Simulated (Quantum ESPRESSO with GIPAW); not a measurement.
# Which form of AlN? 15N NMR of its polymorphs

All values are calculated: GIPAW with PBEsol, plane-wave PAW files from pslibrary 1.0.0 recipes, without spin-orbit coupling and without the macroscopic shape term, which differs by a few ppm between crystals (Quantum ESPRESSO with GIPAW, a patched development version). 

Some cells are computed entries of the Materials Project and may be hypothetical forms.

3 structures of AlN from crystal databases, some of which may be hypothetical or stable only far from ambient conditions:

```csv
form,space group,atoms in the primitive cell,its edges (Å),geometry,N sites
A,P6_3/mmc,4,"3.31, 3.31, 4.19",as given,bound to Al5 (2 atoms)
B,Fm-3m,2,"2.80, 2.80, 2.80",as given,bound to Al6 (1 atom)
C,F-43m,2,"3.09, 3.09, 3.09",as given,bound to Al4 (1 atom)
```

One of them gives these 15N lines:

| σ_iso (ppm) | relative area | span (ppm) |
| --- | --- | --- |
| 132.9 | 1 | 0.0 |

Q: Which of the structures gives this set of lines?

Form B (Fm-3m). The calculated lines of all forms:

```csv
form,σ_iso (ppm),relative area,span (ppm)
A,91.5,1,4.5
B,132.9,1,0.0
C,97.5,1,0.0
```

What tells it apart: from A, the position, 41 ppm apart, the form with more neighbours being the more shielded; from C, the position, 35 ppm apart, the form with more neighbours being the more shielded.

Wall times in the study that this comes from, which may hold more runs than are used here (PBEsol, AlN, cutoff 55 Ry), on shared hosts:

| program | run | atoms | k-mesh | hardware | wall time |
| --- | --- | --- | --- | --- | --- |
| Quantum ESPRESSO's pw.x | SCF | 2 | 9×9×9 | 4 MPI ranks of Arm Neoverse V2 | 4.3 s |
| Quantum ESPRESSO's gipaw.x | NMR shieldings | 2 | 9×9×9 | 4 MPI ranks of Arm Neoverse V2 | 15 s |
| Quantum ESPRESSO's pw.x | SCF | 2 | 8×8×8 | 4 MPI ranks of Arm Neoverse V2 | 3.9 s |
| Quantum ESPRESSO's gipaw.x | NMR shieldings | 2 | 8×8×8 | 4 MPI ranks of Arm Neoverse V2 | 9.5 s |
| Quantum ESPRESSO's pw.x | SCF | 4 | 8×8×6 | 4 MPI ranks of Arm Neoverse N1 | 22 s |
| Quantum ESPRESSO's gipaw.x | NMR shieldings | 4 | 8×8×6 | 4 MPI ranks of Arm Neoverse N1 | 2.7 min |

Each time is that of one step. Some steps read the files of earlier runs, which need not all be listed here.

[Logs are printed without paths, hosts, clocks, repeated set-up lines and the standing remarks that a program may print on its own settings, such as how far it seeks lower states.]

[Hosts, paths, dates, database ids (printed as entryN), source tags and the programs' standing remarks are cut or masked in the printed files.]

[This study's Quantum ESPRESSO runs used a patched development version (8.0dev).]
